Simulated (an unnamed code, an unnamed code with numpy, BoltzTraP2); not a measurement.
# How the level of theory moves the band edges of FeAs2 (Lollingite), part 2 of 2

Which level of theory is worth its cost for the band edges of FeAs2 (Lollingite)?

unnamed code; DFT LDA, scalar-relativistic, plane waves, PAW (the session's first sound run).

So far, gap on the ground-state mesh (eV): step 2 (the cell as tabulated, LDA) 0.209; step 4 (ground state, BLYP) 0.306; step 5 (effective masses, BLYP) 0.306; step 6 (ground state, r2SCAN) 0.486.

## 8. Self-consistent run, PBEsol

This step: DFT PBEsol, scalar-relativistic, plane waves, PAW (unnamed code).

File input.yaml:

```yaml
crystal:
  lattice:
    - [5.3012, 0.0, 0.0]
    - [0.0, 5.9858, 0.0]
    - [0.0, 0.0, 2.8822]
  atoms:
    - { symbol: Fe, position: [0.0, 0.0, 0.0] }
    - { symbol: Fe, position: [0.5, 0.5, 0.5] }
    - { symbol: As, position: [0.1811888695, 0.3607582098, 0.0] }
    - { symbol: As, position: [0.8188111305, 0.6392417902, 0.0] }
    - { symbol: As, position: [0.6811888695, 0.1392417902, 0.5] }
    - { symbol: As, position: [0.3188111305, 0.8607582098, 0.5] }
kpoints:
  mp_grid: { grid: [8, 6, 12] }
hamiltonian:
  xc: pbesol
scf:
  occupations: { method: gaussian, width: 0.01 }
output:
  forces: true
  stress: true
  eigenvalues: true
  populations: true
```

Command:

```sh
$ dft run input.yaml --threads 4 --pin off --max-ram 16384MiB --backend cpu --events-out ev --progress --plain --runs-dir out
```

Numbers of over 12 decimals in the logs are rounded to 6 here.

Log:

```text
[...]
Crystal: 6 atoms, lattice volume = 91.458 Å³
Basis set: ecut = 420 eV, 1781 PW (Γ), exchange–correlation on 72×90×40 points (8 copies of the dense FFT grid, shifted against one another)
Bands: 56, of which v1, the nominal top of the filled ones, is band 46 counted from 1 (45 counted from 0)
Symmetry: 8 space group operations
[...]
k-points: 140 of 576
[...]
k-point 2: bands = [... 42 lower, 13.8199, 13.8555, 14.0863, 14.1191, 14.9946, 16.1061, 16.7231, 17.7894, ... 6 higher]
  k-point 139: bands = [... 42 lower, 13.5758, 13.5758, 14.4632, 14.4632, 14.9937, 14.9937, 16.9118, 16.9118, ... 6 higher]
--- Löwdin populations: 6 sites ---
  site symbol       q [e]
     0     Fe     15.7226
     1     Fe     15.7226
     2     As     15.0146
     3     As     15.0146
     4     As     15.0146
     5     As     15.0146
  spilling = 0.005395 (of n_electrons = 92.000000)
[key lines of the parts left out:]
SCF converged after 7 iterations
Free energy (F): -28151.839294 eV
Fermi energy:    14.579064 eV
P = ⅓ Tr σ = -5.5840 GPa (-55.840 kbar)
```

Elapsed: 14 s, on 4 threads of Arm Neoverse V1, shared host; peak memory 0.8 GiB.

This step gave:

```
free energy                         : -28151.8393 eV
pressure                            : -5.584 GPa
energy per atom                     : -4691.9732 eV
gap on the ground-state mesh        : 0.2318 eV
direct gap on the ground-state mesh : 0.4798 eV
```

Against step 6 (now PBEsol and cutoff 420 eV), the gap on the ground-state mesh goes from 0.486 to 0.232 eV, the pressure goes from -2.50 GPa to -5.58 GPa and the direct gap on the ground-state mesh goes from 0.669 eV to 0.480 eV.

## 9. Effective masses, PBEsol

input.yaml, the sections that differ from step 8:

```yaml
scf:
  occupations: { method: gaussian, width: 0.01 }
  n_extra_bands: 12
output:
  eigenvalues: true
  eigenstates:
    kpoints:
      - [0.0, 0.0, 0.287936119]
      - [0.006749697, 0.0, 0.287936119]
      - [0.0, 0.007621357, 0.287936119]
      - [0.0, 0.0, 0.29160585]
      - [0.004772757, 0.005389113, 0.287936119]
      - [0.004772757, -0.005389113, 0.287936119]
      - [0.004772757, 0.0, 0.290531011]
      - [0.004772757, 0.0, 0.285341228]
      [... 204 more points cut here ...]
checkpoint:
  read: start.run
  write: ck
  compress: false
  write_wavefunctions: false
  write_every: 100000
# crystal, kpoints, hamiltonian: as in step 8
```

Log:

```text
Warning: checkpoint.read: basis.xc_grid differs: saved 2, current 1 (points along each axis for each point of the dense box; where the key is left out runs that use forces, runs that use the stress, dielectric runs by a finite field, finite-displacement phonons, runs of phonons.displacement_patterns under a GGA or a meta-GGA, phonons by method: dfpt, dielectric runs by the response, runs on support functions, runs on [...]
[...]
--- Band table (eV; the first three rows and the last of 140) ---
  k-point 0: bands = [... 42 lower, 13.8607, 14.2340, 14.2508, 14.3146, 16.0269, 16.9550, 18.5217, 19.0460, ... 8 higher]
  k-point 1: bands = [... 42 lower, 13.8526, 14.1281, 14.2270, 14.2553, 15.8750, 16.3070, 18.2968, 18.4721, ... 8 higher]
  k-point 2: bands = [... 42 lower, 13.8199, 13.8555, 14.0863, 14.1191, 14.9946, 16.1061, 16.7231, 17.7894, ... 8 higher]
  k-point 139: bands = [... 42 lower, 13.5758, 13.5758, 14.4632, 14.4632, 14.9936, 14.9936, 16.9118, 16.9118, ... 8 higher]
[key lines of the parts left out:]
SCF converged after 6 iterations
Free energy (F): -28151.839284 eV
Fermi energy:    14.579065 eV
```

Elapsed: 23 s, on 4 threads; peak memory 0.79 GiB; 90 s of CPU time.

This step gave:

```
gap                             : 0.2146 eV
least direct gap at the extrema : 0.5305 eV
```

Principal masses from central differences at 0.008 and 0.03 1/Å; none where several bands meet, where no mass tensor could be fitted or where the gap at the point is too small for a parabola. Band extrema:

```tsv
band	point	k1	k2	k3	valleys in the zone	degeneracy	E - E_VBM (eV)	direct gap there (eV)	m1 (m_e)	m2 (m_e)	m3 (m_e)	DOS mass of one valley (m_e)	conductivity mass (m_e)	non-parabolicity (1/eV)
conduction	Γ-Z 0.58	0	0	0.2879	2	1	0.2146	0.6047	0.865	1.77	5.7	2.06	1.58	-
conduction	(-0.5,-0.5,0.35)	-0.5	-0.5	0.3487	2	2	0.4287	0.6571	-	-	-	-	-	-
valence	R	-0.5	-0.5	-0.5	1	2	0	0.5305	-	-	-	-	-	-
valence	(0,-0.5,0.18)	0	-0.5	0.184	2	2	-0.0151	1.172	-	-	-	-	-	-
```

The gap goes from 0.19 eV at the first level to 0.21 eV.

## 10. The levels side by side

This step: a comparison of the levels above (unnamed code with numpy post-processing).

Conductivity masses. Electrons: from the curvature at the edge. Holes: thermal values at 300 K, over all valleys and branches. CPU times add up the ground-state, band and mass runs of each level on shared hosts; where the first level's ground state is a relaxation, they do not compare like with like.

```tsv
level	gap (eV)	VBM	CBM	electron conductivity mass (mₑ)	hole conductivity mass (mₑ)	CPU (s)
LDA, PAW	0.194	R	Γ–Z at 0.58	1.6	-	524
BLYP, PAW	0.290	R	Γ–Z at 0.57	1.55	-	348
r2SCAN, PAW	0.479	R	Γ–Z at 0.54	1.35	1.74	634
PBEsol, PAW	0.215	R	Γ–Z at 0.58	1.58	-	377
```

## 11. Outcome

```
LDA, PAW    : gap 0.19 eV, R to Γ–Z at 0.58, electron conductivity mass 1.6 mₑ
BLYP, PAW   : gap 0.29 eV, R to Γ–Z at 0.57, electron conductivity mass 1.55 mₑ
r2SCAN, PAW : gap 0.48 eV, R to Γ–Z at 0.54, electron conductivity mass 1.35 mₑ
PBEsol, PAW : gap 0.21 eV, R to Γ–Z at 0.58, electron conductivity mass 1.58 mₑ
```

In words: The electron mass spans 1.4 to 1.6 mₑ. At the common cell the levels leave pressures from -9.0 to 9.2 GPa; each relaxed on its own would give another gap. Every level here is semilocal, and such functionals tend to give gaps that are too small, so their spread is no measure of the error. All levels share one cell, so the differences come from the level of theory, with the cutoffs and files that go with it.

Calculation against experiment:

```
                 quantity  measured              LDA             BLYP           r2SCAN           PBEsol
band gap (least gap) (eV)       0.2  0.19 (-0.01 eV)  0.29 (+0.09 eV)  0.48 (+0.28 eV)  0.21 (+0.01 eV)
```

Measured values from arxiv:0910.0784 (2009).

**Verdict.** For the band gap, of the levels listed nearest comes LDA (-0.01 eV) and farthest r2SCAN (+0.28 eV). Zero-point and thermal motion shift the measured gap. The magnetic state of these runs (no moments) need not be that of the sample, so the match is not graded.

[Launcher and loader lines and one remark on files are left out of these logs.]

[Logs are printed without paths, hosts, clocks, repeated set-up lines and the standing remarks that a program may print on its own settings, such as how far it seeks lower states.]

[Hosts, paths, dates, database ids (printed as entryN), source tags and the programs' standing remarks are cut or masked in the printed files.]
